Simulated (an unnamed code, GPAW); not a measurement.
# Accuracy in the optics of SrCu2S2 (model structure)

Aim: to see which settings the spectrum of SrCu2S2 (model structure) depends on. The cell was made here by substitution or stacking, whether or not such a phase is known. It was built so: All Ca replaced by Sr in the P-3m1 structure of CaCu2S2. The cell is first relaxed with the unnamed code.

Method: DFT, PBE, plane-wave PAW (GPAW data sets), scalar-relativistic, RPA, optical limit, in GPAW 26.7.0.

## 1. The structure

Symmetry: P-3m1, No. 164, trigonal system. Conventional cell: a = 4.044 Å, b = 4.044 Å, c = 6.695 Å, α = 90.00°, β = 90.00°, γ = 120.00°. Sr has 6 S at 2.89 Å nearest. Nearest to Cu lie 4 S at 2.48 Å. Nearest to S lie 4 Cu at 2.48 Å and 3 Sr at 2.89 Å. All Ca replaced by Sr in the P-3m1 structure of CaCu2S2. Farther neighbours and most contacts between anions are not listed.

## 2. Relaxation

The structure was built or cut out here, so it is relaxed before any spectrum is computed.

This step: DFT, PBE, plane-wave PAW, default files, scalar-relativistic, relaxation (unnamed code).

input.yaml

```yaml
crystal:
  lattice:
    - [4.0436522701, -2.9e-09, 0.0]
    - [-2.0218261325, 3.5019055914, 0.0]
    - [0.0, 0.0, 6.69460508]
  atoms:
    - { symbol: Sr, position: [0.0, 0.0, 0.0] }
    - { symbol: Cu, position: [0.6666666667, 0.3333333333, 0.62351] }
    - { symbol: Cu, position: [0.3333333333, 0.6666666667, 0.37649] }
    - { symbol: S, position: [0.6666666667, 0.3333333333, 0.2537] }
    - { symbol: S, position: [0.3333333333, 0.6666666667, 0.7463] }
kpoints:
  mp_grid: { grid: [6, 6, 4] }
scf:
  occupations: { method: fermi_dirac, width: 0.05 }
hamiltonian:
  xc: pbe
output:
  forces: true
  stress: true
relax:
  f_tol: 0.02
  max_steps: 50
  cell: {}
```

Launch:

```
$ dft run input.yaml --threads 1 --pin off --max-ram 4096MiB --backend cpu --events-out ev --progress --plain --runs-dir out
```

Numbers of over 12 decimals in the logs are rounded to 6 here.

What it wrote:

```text
Engine: dft, aarch64-unknown-linux-gnu
Pseudopotentials: kind: paw
Pseudopotential: Sr, paw, valence charge 10, recommended cutoff 420 eV (normal), Sr.paw
Pseudopotential: Cu, paw, valence charge 19, recommended cutoff 420 eV (normal), Cu.paw
Pseudopotential: S, paw, valence charge 6, recommended cutoff 420 eV (normal), S.paw
Functional definition: PBE
  parameter kappa = 0.804
[...]
cell:  # Å, volume = 94.2166 Å³
    - [4.004779, -2.894150113512141e-9, 5.435266232475087e-19]
    - [-2.002389, 3.468240, -1.087053246495024e-18]
    - [8.998538562460414e-19, -1.558592601006149e-18, 6.783279]
  atoms:
    - { symbol: Sr, position: [0, 0, 0] }
    - { symbol: Cu, position: [0.666667, 0.333333, 0.626182] }
    - { symbol: Cu, position: [0.333333, 0.666667, 0.373818] }
    - { symbol: S, position: [0.666667, 0.333333, 0.272274] }
    - { symbol: S, position: [0.333333, 0.666667, 0.727726] }
[key lines of the parts left out:]
SCF converged after 8 iterations
Free energy (F): -18603.280646 eV
Fermi energy:    10.471902 eV
P = ⅓ Tr σ = -0.0037 GPa (-0.037 kbar)
```

Elapsed: 31 s, on 1 thread of Arm Neoverse V1, shared host; peak memory 0.39 GiB.

Step by step:

| step | energy less that of the first step (eV) | largest force component (eV/Å) | pressure (GPa) | volume (Å³) |
| --- | --- | --- | --- | --- |
| 1 | 0.0000 | 1.0700 | -0.47 | 94.80 |
| 2 | -0.0602 | 0.1848 | -3.17 | 99.29 |
| 3 | -0.1314 | 0.0669 | -0.71 | 95.21 |
| 4 | -0.1350 | 0.0463 | 0.09 | 94.14 |
| 5 | -0.1355 | 0.0353 | 0.07 | 94.16 |
| 6 | -0.1360 | 0.0081 | -0.01 | 94.22 |
| 7* | -0.1358 | 0.0080 | 0.00 | 94.22 |

Relaxation steps marked * repeat the geometry before them on a plane-wave basis chosen anew for their cell, so energy and pressure can jump there.

Forces are held to the 12 operations that the run works with; a distortion that breaks them can't arise in this run.

```
conventional cell, symmetrised  before  after  change
                         a (Å)   4.044  4.005  -1.0 %
                         b (Å)   4.044  4.005  -1.0 %
                         c (Å)   6.695  6.783  +1.3 %
              volume (Å³/atom)   18.96  18.84  -0.6 %
```

The atoms that moved most (Å, as changes of fractional coordinates times the final cell):

| atom | dx | dy | dz | length |
| --- | --- | --- | --- | --- |
| S4 | 0.000 | 0.000 | 0.126 | 0.126 |
| S5 | 0.000 | 0.000 | -0.126 | 0.126 |
| Cu2 | 0.000 | 0.000 | 0.018 | 0.018 |
| Cu3 | 0.000 | 0.000 | -0.018 | 0.018 |

Final coordinates:

```cif
data_structure
_symmetry_space_group_name_H-M 'P 1'
_symmetry_Int_Tables_number 1
_cell_length_a 4.0048
_cell_length_b 4.0048
_cell_length_c 6.7833
_cell_angle_alpha 90.000
_cell_angle_beta 90.000
_cell_angle_gamma 120.000
_cell_volume 94.22
loop_
_atom_site_label
_atom_site_type_symbol
_atom_site_fract_x
_atom_site_fract_y
_atom_site_fract_z
_atom_site_occupancy
Sr1 Sr 0.00000 0.00000 0.00000 1
Cu2 Cu 0.66667 0.33333 0.62618 1
Cu3 Cu 0.33333 0.66667 0.37382 1
S4 S 0.66667 0.33333 0.27227 1
S5 S 0.33333 0.66667 0.72773 1
```

The relaxation ends with a largest force component of 0.0080 eV/Å and a pressure of 0.00 GPa.

## 3. Ground state

The self-consistent density comes first; it also tells whether there is a gap, which decides the occupations and the need for a Drude term.

This step: DFT, PBE, plane-wave PAW (GPAW data sets), scalar-relativistic, ground state (GPAW 26.7.0).

gs.py

```python
from ase import Atoms
from ase.dft.bandgap import bandgap
from gpaw import GPAW, PW, FermiDirac

atoms = Atoms(['Sr', 'Cu', 'Cu', 'S', 'S'],
              cell=[[4.004778614427, -0.000000002893, 0.000000000000],
                    [-2.002389304708, 3.468240018073, 0.000000000000],
                    [0.000000000000, 0.000000000000, 6.783279162400]],
              scaled_positions=[[1.000000000000, 1.000000000000, 0.000000000000],
                                [0.666666666667, 0.333333333333, 0.626182322700],
                                [0.333333333333, 0.666666666667, 0.373817677300],
                                [0.666666666667, 0.333333333333, 0.272274290800],
                                [0.333333333333, 0.666666666667, 0.727725709200]],
              pbc=[True, True, True])
atoms.calc = GPAW(mode=PW(400), xc='PBE', kpts={'size': (7, 7, 4), 'gamma': True},
                  occupations=FermiDirac(0.05), maxiter=150, txt='gs.txt')
print('energy (eV)', atoms.get_potential_energy())
print('Fermi level (eV)', atoms.calc.get_fermi_level())
print('valence electrons', atoms.calc.get_number_of_electrons())
print('gap (eV)', bandgap(atoms.calc, output=None)[0])
print('direct gap (eV)', bandgap(atoms.calc, direct=True, output=None)[0])
atoms.calc.write('gs.gpw')
```

Launch:

```
$ OMP_NUM_THREADS=1 python gs.py
```

What it wrote:

```text
__  _  _
 | _ |_)|_||  |
 |__||  | ||/\| - 26.7.0

Versions:
  Python: 3.12.14
  ASE:    3.29.0
  Numpy:  2.5.5
  Scipy:  1.18.1
  Libxc:  7.0.0

Input parameters:
  mode=PW(ecut=400.0),
  kpts=MonkhorstPack(size=(7, 7, 4), gamma=True),
  maxiter=150,
  occupations=Occupations(name='fermi-dirac', width=0.05, fixmagmom=False),
  xc=XC(name='PBE')

Diagonalizing LCAO Hamiltonian
Converting LCAO to pw mode

        S

[...]
|         14 |         4.662 |     2.000 |
|         15 |         4.920 |     2.000 |
[...]
|         29 |        12.582 |     0.000 |
|         30 |        12.582 |     0.000 |

Gap: 0.846 eV
Transition (v -> c):
  (s=0, k=0, n=21, [0.00, 0.00, 0.00]) -> (s=0, k=0, n=22, [0.00, 0.00, 0.00])
No difference between direct/indirect transitions

--- standard output ---
energy (eV) -21.491701
Fermi level (eV) 7.116505
valence electrons 44.0
gap (eV) 0.846053
direct gap (eV) 0.846053
[key lines of the parts left out:]
Converged in 12 steps
Free energy:     -21.491703
dipole moment: (-23.565687, 13.605655, -26.610316)  # |e|*Ang
```

This step gave:

| Quantity | Value |
| --- | --- |
| energy | -21.49 eV |
| Fermi energy | 7.117 eV |
| gap on the k-mesh | 0.8461 eV |
| direct gap on the mesh | 0.8461 eV |
| electrons | 44 |

There is a gap, 0.85 eV on this mesh (points off the mesh can give less), so no carriers' term is needed.

## 4. Bands for the response

The response needs many more empty bands than the density does.

This step: DFT, PBE, plane-wave PAW (GPAW data sets), scalar-relativistic, bands at fixed density (GPAW 26.7.0).

nscf.py

```python
from ase.dft.bandgap import bandgap
from gpaw import GPAW, FermiDirac

calc = GPAW('gs.gpw').fixed_density(kpts={'size': (12, 12, 6), 'gamma': True}, nbands=60, convergence={'bands': 54},
                                    occupations=FermiDirac(0.001), txt='nscf.txt')
print('gap (eV)', bandgap(calc, output=None)[0])
print('direct gap (eV)', bandgap(calc, direct=True, output=None)[0])
print('top band over the Fermi level (eV)', min(calc.get_eigenvalues(kpt=k)[53] for k in range(len(calc.get_ibz_k_points()))) - calc.get_fermi_level())
calc.write('full.gpw', mode='all')
```

Launch:

```
$ OMP_NUM_THREADS=1 python nscf.py
```

What it wrote:

```text
Diagonalizing LCAO Hamiltonian
Converting LCAO to pw mode
convergence criteria:
- Maximum integral of absolute [eigenst]ate change: 4e-08 eV^2 / valence electron
maximum number of iterations: 150

SCF iterations
|iter     |      energy | eigst |  dens |
|iter:   1||             | +3.11 |       |
|iter:   2||             | +1.99 |       |
|iter:   3||             | +0.94 |       |
[...]
|iter:  14||             | -6.97 |       |
|iter:  15||             | -7.32 |       |
|iter:  16||             | -7.59c|       |
SCF steps: 16
  __  _  _
 | _ |_)|_||  |
 |__||  | ||/\| - 26.7.0

Versions:
  Python: 3.12.14
  ASE:    3.29.0
  Numpy:  2.5.5
  Scipy:  1.18.1
  Libxc:  7.0.0

Input parameters:
  mode=PW(ecut=400.0),
  convergence={'bands': 54},
  gpts=array([20, 20, 32]),
  kpts=MonkhorstPack(size=(12, 12, 6), gamma=True),
  maxiter=150,
  nbands=60,
  occupations=Occupations(name='fermi-dirac', width=0.001, fixmagmom=False),
  parallel={},
  xc=XC(name='PBE')

--- standard output ---
gap (eV) 0.846053
direct gap (eV) 0.846053
top band over the Fermi level (eV) 19.894307
```

## 5. Dielectric function, RPA

Transitions between filled and empty bands, summed over the zone, give the optical response, so mesh, band count and broadening shape it.

The induced potential is part of this response.

This step: DFT, PBE, plane-wave PAW (GPAW data sets), scalar-relativistic, RPA, optical limit (GPAW 26.7.0).

df.py

```python
from gpaw.response.df import DielectricFunction

df = DielectricFunction('full.gpw', frequencies={'type': 'nonlinear', 'domega0': 0.03, 'omega2': 8},
                        ecut=50,
                        eta=0.1,
                        nbands=54,
                        txt='df.txt')
for direction in ['x', 'z']:
    df.get_dielectric_function(xc='RPA', direction=direction, filename=f'df_{direction}.csv')
```

Launch:

```
$ OMP_NUM_THREADS=1 python df.py
```

What it wrote:

```text
Using integrator: PointIntegrator
NonLinearFrequencyDescriptor(from 0.000 to 58.501 eV, 485 points)
Nonperiodic BCs:  [False False False]
Using integrator: PointIntegrator
NonLinearFrequencyDescriptor(from 0.000 to 58.501 eV, 485 points)
Nonperiodic BCs:  [False False False]

Calculating chi0 body with:
    Ground state adapter containing:
    Number of spins: 1
    Number of kpoints: 864
    Number of irreducible kpoints: 100
    Number of completely occupied states: 22
    Number of partially occupied states: 22

    Linear response parametrization:
    q_c: [0.0, 0.0, 0.0]
[...]
Calculating chi0 optical extensions with:
    Ground state adapter containing:
    Number of spins: 1
    Number of kpoints: 864
    Number of irreducible kpoints: 100
    Number of completely occupied states: 22
    Number of partially occupied states: 22

    Linear response parametrization:
    Number of frequency points: 485
    Planewave cutoff: 50.0
    Number of bands: 54
    Number of planewaves: 67
    Broadening (eta): 0.1
Integrating chi0 head and wings.

Symmetries of q_c:
    Direct symmetries (Uq -> q): 12
    Indirect symmetries (TUq -> q): 0
In total 12 allowed symmetries.

100 groups of equivalent kpoints. 88.425926% reduction.

Integral kind: spectral function wings
```

Read-outs, printed or worked out from the files:

```
electronic dielectric constant ε∞, mean over x, y and z (by symmetry where fewer were run) : 8.154
```

The Im ε has structure finer than the step of the table below, so its rows give means over 0.5 eV, whole bins alone (the curve runs from 0 to 15.0 eV). Peaks (eV: height): E ∥ x 3.14: 7.56, 6.39: 6.48; E ∥ z 2.94: 9.37, 6.28: 6.10, 7.27: 6.14, 8.33: 5.23.

Sum at mesh points, not converged in k; values under the direct gap are tails of Lorentzian lines. The Im ε by photon energy; means over each step:

```
photon energy (eV)  E ∥ x  E ∥ z
               0.5  0.200  0.111
               1.0  0.848  0.647
               1.5   1.72   1.63
               2.0   2.58   2.38
               2.5   5.83   6.43
               3.0   6.99   8.75
               3.5   6.81   6.24
               4.0   6.01   5.31
               4.5   5.62   5.29
               5.0   5.08   4.85
               5.5   4.99   4.82
               6.0   6.30   5.63
               6.5   6.15   5.59
               7.0   6.05   5.45
               7.5   5.25   4.67
               8.0   4.92   4.80
               8.5   4.27   4.88
               9.0   3.56   3.90
               9.5   3.04   3.30
              10.0   2.54   2.73
              10.5   2.07   2.18
              11.0   1.88   1.98
              11.5   1.58   1.77
              12.0   1.41   1.66
              12.5   1.32   1.50
              13.0   1.17   1.34
              13.5   1.06   1.22
              14.0  0.853   1.04
              14.5  0.698  0.952
```

## 6. Coarser mesh, 6×6×6

A change of the response mesh tests the sum over the zone.

This step: DFT, PBE, plane-wave PAW (GPAW data sets), scalar-relativistic, bands at fixed density (GPAW 26.7.0).

Edit nscf.py of step 4 so:

```diff
@@ -3,3 +3,3 @@
 
-calc = GPAW('gs.gpw').fixed_density(kpts={'size': (12, 12, 6), 'gamma': True}, nbands=60, convergence={'bands': 54},
+calc = GPAW('gs.gpw').fixed_density(kpts={'size': (6, 6, 6), 'gamma': True}, nbands=60, convergence={'bands': 54},
                                     occupations=FermiDirac(0.001), txt='nscf.txt')
```

Launch:

```
$ OMP_NUM_THREADS=1 python nscf.py
```

What it wrote:

```text
Diagonalizing LCAO Hamiltonian
Converting LCAO to pw mode
convergence criteria:
- Maximum integral of absolute [eigenst]ate change: 4e-08 eV^2 / valence electron
maximum number of iterations: 150

SCF iterations
|iter     |      energy | eigst |  dens |
|iter:   1||             | +3.11 |       |
|iter:   2||             | +1.99 |       |
|iter:   3||             | +0.94 |       |
[...]
|iter:  16||             | -7.04 |       |
|iter:  17||             | -7.26 |       |
|iter:  18||             | -7.42c|       |
SCF steps: 18
  __  _  _
 | _ |_)|_||  |
 |__||  | ||/\| - 26.7.0

Versions:
  Python: 3.12.14
  ASE:    3.29.0
  Numpy:  2.5.5
  Scipy:  1.18.1
  Libxc:  7.0.0

Input parameters:
  mode=PW(ecut=400.0),
  convergence={'bands': 54},
  gpts=array([20, 20, 32]),
  kpts=MonkhorstPack(size=(6, 6, 6), gamma=True),
  maxiter=150,
  nbands=60,
  occupations=Occupations(name='fermi-dirac', width=0.001, fixmagmom=False),
  parallel={},
  xc=XC(name='PBE')

--- standard output ---
gap (eV) 0.846053
direct gap (eV) 0.846053
top band over the Fermi level (eV) 19.894307
```

Against step 4 (now k-mesh 6×6×6), the gap on the k-mesh stays at 0.85 eV.

## 7. Dielectric function on the coarser mesh, 6×6×6

The spectrum is a sum over the zone, so the mesh is the first thing to converge.

This step: DFT, PBE, plane-wave PAW (GPAW data sets), scalar-relativistic, RPA, optical limit (GPAW 26.7.0).

Edit df.py of step 5 so:

```diff
@@ -7,3 +7,3 @@
                         txt='df.txt')
-for direction in ['x', 'z']:
+for direction in ['x']:
     df.get_dielectric_function(xc='RPA', direction=direction, filename=f'df_{direction}.csv')
```

Launch:

```
$ OMP_NUM_THREADS=1 python df.py
```

What it wrote:

```text
Using integrator: PointIntegrator
NonLinearFrequencyDescriptor(from 0.000 to 58.501 eV, 485 points)
Nonperiodic BCs:  [False False False]
Using integrator: PointIntegrator
NonLinearFrequencyDescriptor(from 0.000 to 58.501 eV, 485 points)
Nonperiodic BCs:  [False False False]

Calculating chi0 body with:
    Ground state adapter containing:
    Number of spins: 1
    Number of kpoints: 216
    Number of irreducible kpoints: 34
    Number of completely occupied states: 22
    Number of partially occupied states: 22

    Linear response parametrization:
    q_c: [0.0, 0.0, 0.0]
[...]
Calculating chi0 optical extensions with:
    Ground state adapter containing:
    Number of spins: 1
    Number of kpoints: 216
    Number of irreducible kpoints: 34
    Number of completely occupied states: 22
    Number of partially occupied states: 22

    Linear response parametrization:
    Number of frequency points: 485
    Planewave cutoff: 50.0
    Number of bands: 54
    Number of planewaves: 67
    Broadening (eta): 0.1
Integrating chi0 head and wings.

Symmetries of q_c:
    Direct symmetries (Uq -> q): 12
    Indirect symmetries (TUq -> q): 0
In total 12 allowed symmetries.

34 groups of equivalent kpoints. 84.259259% reduction.

Integral kind: spectral function wings
```

Read-outs, printed or worked out from the files:

```
electronic dielectric constant ε∞ along x : 9.227
```

The sum runs over mesh points 0.30 Å⁻¹ apart with no interpolation, so peaks are partly noise of the mesh; over so small a direct gap single mesh points weigh heavily, so ε∞, n and their changes from run to run can be far off.

The Im ε has structure finer than the step of the table below, so its rows give means over 0.5 eV, whole bins alone (the curve runs from 0 to 15.0 eV). Peaks (eV: height): base run 3.14: 7.56, 6.39: 6.48; dielectric function on the coarser mesh, 6×6×6 0.85: 3.94, 1.31: 3.28, 1.99: 5.65, 3.18: 8.41, 3.94: 7.06, 4.65: 5.95, 5.77: 6.48.

The runs together. Im ε against photon energy; means over each step:

```csv
photon energy (eV),base run,"dielectric function on the coarser mesh, 6×6×6"
0.5,0.200,0.569
1.0,0.848,2.21
1.5,1.72,1.78
2.0,2.58,4.07
2.5,5.83,6.38
3.0,6.99,7.43
3.5,6.81,6.26
4.0,6.01,5.79
4.5,5.62,5.49
5.0,5.08,5.59
5.5,4.99,5.55
6.0,6.30,5.77
6.5,6.15,5.81
7.0,6.05,6.01
7.5,5.25,5.37
8.0,4.92,5.22
8.5,4.27,4.17
9.0,3.56,3.48
9.5,3.04,3.11
10.0,2.54,2.56
10.5,2.07,2.04
11.0,1.88,1.88
11.5,1.58,1.55
12.0,1.41,1.38
12.5,1.32,1.30
13.0,1.17,1.31
13.5,1.06,1.01
14.0,0.853,0.817
14.5,0.698,0.738
```

ε∞ along x goes from 8.19 to 9.23.

## 8. Results

- electronic dielectric constant ε∞, mean over x, y and z (by symmetry where fewer were run) (RPA): 8.15

**Reading.** ε∞ moves in “dielectric function on the coarser mesh, 6×6×6, E ∥ x” (+13 %). On the mesh the gap is 0.85 eV and the least direct gap 0.85 eV. Excitons and phonon-assisted transitions are missing; PBE gaps are as a rule too small, which pulls the onset down and ε∞ up. In this version of GPAW the matrix elements of the optical limit are incomplete, which can lower ε − 1 by up to a tenth where first-row anions or d states rule, and shift it by more in d metals. In the base run the sum runs over mesh points 0.15 Å⁻¹ apart with no interpolation, so peaks are partly noise of the mesh; over so small a direct gap single mesh points weigh heavily, so ε∞, n and their changes from run to run can be far off.

[Machine, clock and banner lines and Python warnings are left out of the logs.]

[Logs are printed without paths, hosts, clocks, repeated set-up lines and the standing remarks that a program may print on its own settings, such as how far it seeks lower states.]

[Hosts, paths, dates, database ids (printed as entryN), source tags and the programs' standing remarks are cut or masked in the printed files.]
